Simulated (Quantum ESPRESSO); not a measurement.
# GaAs: band edges against volume, part 2 of 3

How do the gap and the masses of GaAs follow its volume? The cell was relaxed beforehand at this level; its volume lies 0.1 % over that of the starting entry.

Quantum ESPRESSO 7.5; DFT PBEsol, scalar-relativistic, plane waves, GBRV ultrasoft pseudopotentials.

So far, gap (eV): step 4 (band edges, V/V0 = 1) 0.443; step 6 (cell volume -2.0 %) 0.594; step 8 (cell volume +2.0 %) 0.296.

## (9) Cell, V/V0 = 0.96

The cell differs from the one that the last finished run ended in (a 4.026 → 3.945 Å, b 4.026 → 3.945 Å, c 4.026 → 3.945 Å).

Input file scf.in:

```
&control
   calculation = 'scf'
   prefix = 'x'
   outdir = './tmp'
   pseudo_dir = './pseudo'
   tprnfor = .true.
   tstress = .true.
/
&system
   ibrav = 0
   nat = 2
   ntyp = 2
   ecutwfc = 45.0
   ecutrho = 270.0
   occupations = 'smearing'
   smearing = 'gaussian'
   degauss = 0.001
/
&electrons
   conv_thr = 1.0d-10
   mixing_beta = 0.7
   electron_maxstep = 100
/
ATOMIC_SPECIES
 Ga     69.7230  Ga.upf
 As     74.9216  As.upf
CELL_PARAMETERS angstrom
     0.000000000    2.789560123    2.789560123
     2.789560123    0.000000000    2.789560123
     2.789560123    2.789560123    0.000000000
ATOMIC_POSITIONS crystal
 Ga     0.000000000   0.000000000   0.000000000
 As     0.750000000   0.750000000   0.750000000
K_POINTS automatic
 8 8 8 0 0 0
```

Run with:

```sh
> OMP_NUM_THREADS=1 mpirun -n 4 pw.x -nk 4 -in scf.in > scf.out
```

The program printed:

```text
[banner, memory and clock lines left out]
Program PWSCF v.7.5

     Message from routine setup:
     using ibrav=0 with symmetry is DISCOURAGED, use correct ibrav instead

     G-vector sticks info

     bravais-lattice index     =            0
     lattice parameter (alat)  =       7.4550  a.u.
     unit-cell volume          =     292.9772 (a.u.)^3
     number of atoms/cell      =            2
     number of atomic types    =            2
[...]
Total force =     0.000000     Total SCF correction =     0.000000

     Computing stress (Cartesian axis) and pressure

          total   stress  (Ry/bohr**3)                   (kbar)     P=       32.06
   0.00021792   0.00000000  -0.00000000           32.06        0.00       -0.00
   0.00000000   0.00021792   0.00000000            0.00       32.06        0.00
  -0.00000000   0.00000000   0.00021792           -0.00        0.00       32.06

     XML data file, charge density, pseudopotentials, collected wavefunctions
[key lines of the parts left out:]
!    total energy              =    -455.01941633 Ry
the Fermi energy is     8.0480 ev
convergence has been achieved in  12 iterations
```

Wall time 9.7 s (4 MPI ranks of Intel Xeon at 2.70GHz, shared host); peak memory 0.16 GiB; 37 s of CPU time.

The pressure is 3.21 GPa.

The run ends at a pressure of 3.21 GPa.

## (10) Band edges, V/V0 = 0.96

Input file bands.in:

```
&control
  verbosity = 'high'
   calculation = 'bands'
   prefix = 'x'
   outdir = './tmp'
   pseudo_dir = './pseudo'
/
&system
  nbnd = 20
   ibrav = 0
   nat = 2
   ntyp = 2
   ecutwfc = 45.0
   ecutrho = 270.0
   occupations = 'smearing'
   smearing = 'gaussian'
   degauss = 0.001
/
&electrons
  diago_full_acc = .true.
  diago_thr_init = 1.0d-9
   conv_thr = 1.0d-10
   mixing_beta = 0.7
   electron_maxstep = 100
/
ATOMIC_SPECIES
 Ga     69.7230  Ga.upf
 As     74.9216  As.upf
CELL_PARAMETERS angstrom
     0.000000000    2.789560123    2.789560123
     2.789560123    0.000000000    2.789560123
     2.789560123    2.789560123    0.000000000
ATOMIC_POSITIONS crystal
 Ga     0.000000000   0.000000000   0.000000000
 As     0.750000000   0.750000000   0.750000000
K_POINTS crystal
 159
   0.000000000  0.000000000  0.000000000 1
   0.000000000  0.003551778  0.003551778 1
   0.003551778  0.000000000  0.003551778 1
   0.003551778  0.003551778  0.000000000 1
   0.002511486  0.002511486  0.005022973 1
  -0.002511486  0.002511486  0.000000000 1
   0.002511486  0.005022973  0.002511486 1
  -0.002511486  0.000000000  0.002511486 1
      [... 151 more points cut here ...]
```

Run with:

```sh
> OMP_NUM_THREADS=1 mpirun -n 4 pw.x -nk 4 -in bands.in > bands.out
```

The program printed:

```text
[banner, memory and clock lines left out]
Program PWSCF v.7.5

     Atomic positions and unit cell read from directory:
     ./tmp/x.save/

     Message from routine setup:
     using ibrav=0 with symmetry is DISCOURAGED, use correct ibrav instead

     G-vector sticks info

     bravais-lattice index     =            0
     lattice parameter (alat)  =       7.4550  a.u.
     unit-cell volume          =     292.9772 (a.u.)^3
     number of atoms/cell      =            2
     number of atomic types    =            2
     number of electrons       =        24.00
[...]
15.2437  17.9063  17.9117  19.2589

          k = 0.0000 0.0050-0.0000 (  1459 PWs)   bands (ev):

[...]
15.2437  17.9063  17.9117  19.2589

          k = 0.0000 0.0000 0.0050 (  1459 PWs)   bands (ev):

[...]
15.2437  17.9063  17.9117  19.2589

     [... levels at further points cut ...]
          k = 0.0109-0.0109-0.0109 (  1459 PWs)   bands (ev):

   -86.5105 -86.5105 -86.5105  -7.1417  -7.1413  -7.1413  -7.0502  -7.0502
    -5.3755   7.5888   7.6704   7.6704   8.4995  11.3856  11.3887  11.3887
    15.2608  17.8772  17.8772  19.2388

     XML data file, pseudopotentials, collected wavefunctions
```

It took 24 s on 4 MPI ranks; peak memory 0.16 GiB.

Principal masses from central differences at 0.008 and 0.03 1/Å; none where several bands meet, where no mass tensor could be fitted or where the gap at the point is too small for a parabola; 0.04 and 0.08 1/Å away from Γ, extrapolated to zero step, since the plane-wave count jumps with k. Band extrema:

| band | point | k1 | k2 | k3 | valleys in the zone | degeneracy | E - E_VBM (eV) | direct gap there (eV) | m1 (m_e) | m2 (m_e) | m3 (m_e) | DOS mass of one valley (m_e) | conductivity mass (m_e) | non-parabolicity (1/eV) |
| --- | --- | --- | --- | --- | --- | --- | --- | --- | --- | --- | --- | --- | --- | --- |
| conduction | Γ | 0 | 0 | 0 | 1 | 1 | 0.7511 | 0.7511 | 0.042 | 0.042 | 0.042 | 0.042 | 0.042 | 1.4 |
| conduction | L | 0 | 0.5 | 0 | 4 | 1 | 1.038 | 2.247 | 0.102 | 0.102 | 1.7 | 0.26 | 0.148 | 0.33 |
| valence | Γ | 0 | 0 | 0 | 1 | 3 | 0 | 0.7511 | - | - | - | - | - | - |

The gap is 0.751 eV, +308 meV against the first member of the series.

## (11) Cell, V/V0 = 1.04

The cell differs from the one that the last finished run ended in (a 3.945 → 4.052 Å, b 3.945 → 4.052 Å, c 3.945 → 4.052 Å).

Changes to scf.in since step 9:

```diff
@@ -27,5 +27,5 @@
 CELL_PARAMETERS angstrom
-     0.000000000    2.789560123    2.789560123
-     2.789560123    0.000000000    2.789560123
-     2.789560123    2.789560123    0.000000000
+     0.000000000    2.864989897    2.864989897
+     2.864989897    0.000000000    2.864989897
+     2.864989897    2.864989897    0.000000000
 ATOMIC_POSITIONS crystal
```

Run with:

```sh
> OMP_NUM_THREADS=1 mpirun -n 4 pw.x -nk 4 -in scf.in > scf.out
```

The program printed:

```text
[banner, memory and clock lines left out]
Program PWSCF v.7.5

     Message from routine setup:
     using ibrav=0 with symmetry is DISCOURAGED, use correct ibrav instead

     G-vector sticks info

     bravais-lattice index     =            0
     lattice parameter (alat)  =       7.6566  a.u.
     unit-cell volume          =     317.3919 (a.u.)^3
     number of atoms/cell      =            2
     number of atomic types    =            2
[...]
Total force =     0.000000     Total SCF correction =     0.000000

     Computing stress (Cartesian axis) and pressure

          total   stress  (Ry/bohr**3)                   (kbar)     P=      -25.25
  -0.00017163   0.00000000  -0.00000000          -25.25        0.00       -0.00
  -0.00000000  -0.00017163  -0.00000000           -0.00      -25.25       -0.00
  -0.00000000  -0.00000000  -0.00017163           -0.00       -0.00      -25.25

     XML data file, charge density, pseudopotentials, collected wavefunctions
[key lines of the parts left out:]
!    total energy              =    -455.02030164 Ry
the Fermi energy is     6.7129 ev
convergence has been achieved in  13 iterations
```

Run time: 14 s. Hardware: 4 MPI ranks; peak memory 0.16 GiB; 55 s of CPU time.

The pressure is -2.52 GPa.

The run ends at a pressure of -2.52 GPa.

## (12) Band edges, V/V0 = 1.04

Input file bands.in:

```
&control
  verbosity = 'high'
   calculation = 'bands'
   prefix = 'x'
   outdir = './tmp'
   pseudo_dir = './pseudo'
/
&system
  nbnd = 20
   ibrav = 0
   nat = 2
   ntyp = 2
   ecutwfc = 45.0
   ecutrho = 270.0
   occupations = 'smearing'
   smearing = 'gaussian'
   degauss = 0.001
/
&electrons
  diago_full_acc = .true.
  diago_thr_init = 1.0d-9
   conv_thr = 1.0d-10
   mixing_beta = 0.7
   electron_maxstep = 100
/
ATOMIC_SPECIES
 Ga     69.7230  Ga.upf
 As     74.9216  As.upf
CELL_PARAMETERS angstrom
     0.000000000    2.864989897    2.864989897
     2.864989897    0.000000000    2.864989897
     2.864989897    2.864989897    0.000000000
ATOMIC_POSITIONS crystal
 Ga     0.000000000   0.000000000   0.000000000
 As     0.750000000   0.750000000   0.750000000
K_POINTS crystal
 159
   0.000000000  0.000000000  0.000000000 1
   0.000000000  0.003647818  0.003647818 1
   0.003647818  0.000000000  0.003647818 1
   0.003647818  0.003647818  0.000000000 1
   0.002579397  0.002579397  0.005158794 1
  -0.002579397  0.002579397  0.000000000 1
   0.002579397  0.005158794  0.002579397 1
  -0.002579397  0.000000000  0.002579397 1
      [... 151 more points cut here ...]
```

Run with:

```sh
> OMP_NUM_THREADS=1 mpirun -n 4 pw.x -nk 4 -in bands.in > bands.out
```

The program printed:

```text
[banner, memory and clock lines left out]
Program PWSCF v.7.5

     Atomic positions and unit cell read from directory:
     ./tmp/x.save/

     Message from routine setup:
     using ibrav=0 with symmetry is DISCOURAGED, use correct ibrav instead

     G-vector sticks info

     bravais-lattice index     =            0
     lattice parameter (alat)  =       7.6566  a.u.
     unit-cell volume          =     317.3919 (a.u.)^3
     number of atoms/cell      =            2
     number of atomic types    =            2
     number of electrons       =        24.00
[...]
13.9640  16.6837  16.6888  18.0400

          k = 0.0000 0.0052-0.0000 (  1639 PWs)   bands (ev):

[...]
13.9640  16.6837  16.6888  18.0400

          k = 0.0000 0.0000 0.0052 (  1639 PWs)   bands (ev):

[...]
13.9640  16.6837  16.6888  18.0400

     [... levels at further points cut ...]
          k = 0.0112-0.0112-0.0112 (  1639 PWs)   bands (ev):

   -87.4216 -87.4216 -87.4216  -8.0182  -8.0179  -8.0179  -7.9468  -7.9468
    -5.8150   6.4773   6.6532   6.6532   6.9811  10.3469  10.3509  10.3509
    13.9810  16.6569  16.6569  18.0198

     XML data file, pseudopotentials, collected wavefunctions
```

Run time: 36 s. Hardware: 4 MPI ranks; peak memory 0.16 GiB; 2.4 min of CPU time.

Principal masses from central differences at 0.008 and 0.03 1/Å; none where several bands meet, where no mass tensor could be fitted or where the gap at the point is too small for a parabola; 0.04 and 0.08 1/Å away from Γ, extrapolated to zero step, since the plane-wave count jumps with k. Band extrema:

| band | point | k1 | k2 | k3 | valleys in the zone | degeneracy | E - E_VBM (eV) | direct gap there (eV) | m1 (m_e) | m2 (m_e) | m3 (m_e) | DOS mass of one valley (m_e) | conductivity mass (m_e) | non-parabolicity (1/eV) |
| --- | --- | --- | --- | --- | --- | --- | --- | --- | --- | --- | --- | --- | --- | --- |
| conduction | Γ | 0 | 0 | 0 | 1 | 1 | 0.155 | 0.155 | 0.0108 | 0.0108 | 0.0108 | 0.0108 | 0.0108 | 5.1 |
| conduction | L | 0 | 0.5 | 0 | 4 | 1 | 0.8183 | 1.905 | 0.0965 | 0.0965 | 1.66 | 0.249 | 0.141 | 0.37 |
| valence | Γ | 0 | 0 | 0 | 1 | 3 | 0 | 0.155 | - | - | - | - | - | - |

The gap is 0.155 eV, -288 meV against the first member of the series.

## (13) Cell, V/V0 = 0.94

The cell differs from the one that the last finished run ended in (a 4.052 → 3.917 Å, b 4.052 → 3.917 Å, c 4.052 → 3.917 Å).

Changes to scf.in since step 11:

```diff
@@ -27,5 +27,5 @@
 CELL_PARAMETERS angstrom
-     0.000000000    2.864989897    2.864989897
-     2.864989897    0.000000000    2.864989897
-     2.864989897    2.864989897    0.000000000
+     0.000000000    2.770052071    2.770052071
+     2.770052071    0.000000000    2.770052071
+     2.770052071    2.770052071    0.000000000
 ATOMIC_POSITIONS crystal
```

Run with:

```sh
> OMP_NUM_THREADS=1 mpirun -n 4 pw.x -nk 4 -in scf.in > scf.out
```

The program printed:

```text
[banner, memory and clock lines left out]
Program PWSCF v.7.5

     Message from routine setup:
     using ibrav=0 with symmetry is DISCOURAGED, use correct ibrav instead

     G-vector sticks info

     bravais-lattice index     =            0
     lattice parameter (alat)  =       7.4029  a.u.
     unit-cell volume          =     286.8735 (a.u.)^3
     number of atoms/cell      =            2
     number of atomic types    =            2
[...]
Total force =     0.000000     Total SCF correction =     0.000000

     Computing stress (Cartesian axis) and pressure

          total   stress  (Ry/bohr**3)                   (kbar)     P=       50.79
   0.00034528  -0.00000000  -0.00000000           50.79       -0.00       -0.00
   0.00000000   0.00034528   0.00000000            0.00       50.79        0.00
  -0.00000000   0.00000000   0.00034528           -0.00        0.00       50.79

     XML data file, charge density, pseudopotentials, collected wavefunctions
[key lines of the parts left out:]
!    total energy              =    -455.01752120 Ry
the Fermi energy is     8.0739 ev
convergence has been achieved in  12 iterations
```

Elapsed: 8.8 s, on 4 MPI ranks; peak memory 0.16 GiB; 34 s of CPU time.

The pressure is 5.08 GPa.

The run ends at a pressure of 5.08 GPa.

## (14) Band edges, V/V0 = 0.94

Input file bands.in:

```
&control
  verbosity = 'high'
   calculation = 'bands'
   prefix = 'x'
   outdir = './tmp'
   pseudo_dir = './pseudo'
/
&system
  nbnd = 20
   ibrav = 0
   nat = 2
   ntyp = 2
   ecutwfc = 45.0
   ecutrho = 270.0
   occupations = 'smearing'
   smearing = 'gaussian'
   degauss = 0.001
/
&electrons
  diago_full_acc = .true.
  diago_thr_init = 1.0d-9
   conv_thr = 1.0d-10
   mixing_beta = 0.7
   electron_maxstep = 100
/
ATOMIC_SPECIES
 Ga     69.7230  Ga.upf
 As     74.9216  As.upf
CELL_PARAMETERS angstrom
     0.000000000    2.770052071    2.770052071
     2.770052071    0.000000000    2.770052071
     2.770052071    2.770052071    0.000000000
ATOMIC_POSITIONS crystal
 Ga     0.000000000   0.000000000   0.000000000
 As     0.750000000   0.750000000   0.750000000
K_POINTS crystal
 212
   0.000000000  0.000000000  0.000000000 1
   0.000000000  0.003526940  0.003526940 1
   0.003526940  0.000000000  0.003526940 1
   0.003526940  0.003526940  0.000000000 1
   0.002493923  0.002493923  0.004987846 1
  -0.002493923  0.002493923  0.000000000 1
   0.002493923  0.004987846  0.002493923 1
  -0.002493923  0.000000000  0.002493923 1
      [... 204 more points cut here ...]
```

Run with:

```sh
> OMP_NUM_THREADS=1 mpirun -n 4 pw.x -nk 4 -in bands.in > bands.out
```

The program printed:

```text
[banner, memory and clock lines left out]
Program PWSCF v.7.5

     Atomic positions and unit cell read from directory:
     ./tmp/x.save/

     Message from routine setup:
     using ibrav=0 with symmetry is DISCOURAGED, use correct ibrav instead

     G-vector sticks info

     bravais-lattice index     =            0
     lattice parameter (alat)  =       7.4029  a.u.
     unit-cell volume          =     286.8735 (a.u.)^3
     number of atoms/cell      =            2
     number of atomic types    =            2
     number of electrons       =        24.00
[...]
15.5973  18.2429  18.2485  19.5928

          k =-0.0000 0.0050 0.0000 (  1459 PWs)   bands (ev):

[...]
15.5973  18.2429  18.2485  19.5928

          k =-0.0000-0.0000 0.0050 (  1459 PWs)   bands (ev):

[...]
15.5973  18.2429  18.2485  19.5928

     [... levels at further points cut ...]
          k = 0.6512-0.0288-0.0288 (  1464 PWs)   bands (ev):

   -86.2632 -86.2628 -86.2627  -7.0430  -6.8437  -6.8425  -6.8387  -6.7903
    -2.5441   0.9375   4.9883   5.0801   9.2317   9.6482  18.1558  18.2692
    19.2621  21.3917  21.5403  22.0468

     XML data file, pseudopotentials, collected wavefunctions
```

Run time: 31 s. Hardware: 4 MPI ranks; peak memory 0.16 GiB.

Principal masses from central differences at 0.008 and 0.03 1/Å; none where several bands meet, where no mass tensor could be fitted or where the gap at the point is too small for a parabola; 0.04 and 0.08 1/Å away from Γ, extrapolated to zero step, since the plane-wave count jumps with k. Band extrema:

| band | point | k1 | k2 | k3 | valleys in the zone | degeneracy | E - E_VBM (eV) | direct gap there (eV) | m1 (m_e) | m2 (m_e) | m3 (m_e) | DOS mass of one valley (m_e) | conductivity mass (m_e) | non-parabolicity (1/eV) |
| --- | --- | --- | --- | --- | --- | --- | --- | --- | --- | --- | --- | --- | --- | --- |
| conduction | Γ | 0 | 0 | 0 | 1 | 1 | 0.9134 | 0.9134 | 0.0498 | 0.0498 | 0.0498 | 0.0498 | 0.0498 | 1.2 |
| conduction | L | 0 | 0.5 | 0 | 4 | 1 | 1.099 | 2.341 | 0.103 | 0.103 | 1.7 | 0.263 | 0.15 | 0.34 |
| valence | Γ | 0 | 0 | 0 | 1 | 3 | 0 | 0.9134 | - | - | - | - | - | - |
| conduction | Γ-X 0.88 | 0 | 0.4401 | 0.4401 | 6 | 1 | 1.203 | 4.057 | 0.21 | 0.21 | 1.39 | 0.395 | 0.294 | - |

The gap is 0.913 eV, +471 meV against the first member of the series.

## (15) Cell, V/V0 = 1.06

The cell differs from the one that the last finished run ended in (a 3.917 → 4.078 Å, b 3.917 → 4.078 Å, c 3.917 → 4.078 Å).

Changes to scf.in since step 13:

```diff
@@ -27,5 +27,5 @@
 CELL_PARAMETERS angstrom
-     0.000000000    2.770052071    2.770052071
-     2.770052071    0.000000000    2.770052071
-     2.770052071    2.770052071    0.000000000
+     0.000000000    2.883238732    2.883238732
+     2.883238732    0.000000000    2.883238732
+     2.883238732    2.883238732    0.000000000
 ATOMIC_POSITIONS crystal
```

Run with:

```sh
> OMP_NUM_THREADS=1 mpirun -n 4 pw.x -nk 4 -in scf.in > scf.out
```

The program printed:

```text
[banner, memory and clock lines left out]
Program PWSCF v.7.5

     Message from routine setup:
     using ibrav=0 with symmetry is DISCOURAGED, use correct ibrav instead

     G-vector sticks info

     bravais-lattice index     =            0
     lattice parameter (alat)  =       7.7054  a.u.
     unit-cell volume          =     323.4956 (a.u.)^3
     number of atoms/cell      =            2
     number of atomic types    =            2
[...]
Total force =     0.000000     Total SCF correction =     0.000000

     Computing stress (Cartesian axis) and pressure

          total   stress  (Ry/bohr**3)                   (kbar)     P=      -35.82
  -0.00024351  -0.00000000  -0.00000000          -35.82       -0.00       -0.00
  -0.00000000  -0.00024351  -0.00000000           -0.00      -35.82       -0.00
  -0.00000000  -0.00000000  -0.00024351           -0.00       -0.00      -35.82

     XML data file, charge density, pseudopotentials, collected wavefunctions
[key lines of the parts left out:]
!    total energy              =    -455.01918824 Ry
the Fermi energy is     6.4406 ev
convergence has been achieved in  11 iterations
```

It took 13 s on 4 MPI ranks; peak memory 0.18 GiB; 48 s of CPU time.

The pressure is -3.58 GPa.

The run ends at a pressure of -3.58 GPa.

[end of part 2 of 3]

[Launcher and loader lines and one remark on files are left out of these logs.]

[Logs are printed without paths, hosts, clocks, repeated set-up lines and the standing remarks that a program may print on its own settings, such as how far it seeks lower states.]

[Hosts, paths, dates, database ids (printed as entryN), source tags and the programs' standing remarks are cut or masked in the printed files.]
